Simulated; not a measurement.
Records of electronic-structure calculations.

Hf (Hafnium, P6_3/mmc): thermal expansion from first principles. Symmetry: P6_3/mmc, No. 194, hexagonal system. Conventional cell: a = 3.160 Å, b = 3.160 Å, c = 4.995 Å, α = 90.00°, β = 90.00°, γ = 120.00°. Nearest to Hf lie 12 Hf at 3.09 to 3.16 Å. The calculation used DFT PBEsol, scalar-relativistic, plane waves, PAW; PAW set soft_1, with cutoff 487.2 eV, 15×15×8 k-mesh, Methfessel-Paxton occupations, smearing width 0.2 eV, search for lower states off, highest temperature 1200 K, 3×3×2 q-mesh, PAW set soft 1 in one of its runs. The settings of these figures are PBEsol, 487.2 eV, k 15×15×8, q 3×3×2, the volume expansion coefficient at 298 K is 19.90 1e-6/K and the C_P at 298 K is 25.09 J/mol-atom/K. The entropy at 298 K is 44.33 J/mol-atom/K. The isothermal bulk modulus at 298 K is 110.3 GPa. The Grüneisen parameter at 298 K is 1.153, the volume at 298 K is 21.74 Å³/atom and the principal linear expansion coefficients at 298 K are 5.228, 5.228, 9.447 1e-6/K. It took 4 runs, 2.6 min in all on 1 × NVIDIA GB200 with 18 threads of Arm Neoverse V2, shared host (the runs of this entry). Near room temperature Hf (Hafnium) expands by 19.9 × 10⁻⁶/K in volume by PBEsol, with C_P = 25.1 J/(mol K) per mole of atoms and B_T = 110 GPa. The expansion is anisotropic: the principal values at 298 K run from 5.23 to 9.45 × 10⁻⁶/K. The program's warnings: thermal expansion settings. The q-mesh is coarse, and the expansion can converge slowly with it. C_P at room temperature is 101 % of the classical 3R an atom. In this metal the study includes the electrons' free energy, which adds a term that grows with temperature, so the heat capacities need not level off at 3R.

[Hosts, paths, dates, database ids (printed as entryN), source tags and the programs' standing remarks are cut or masked in the printed files.]

[A step with changed settings may run another functional than the one named; its input shows which.]
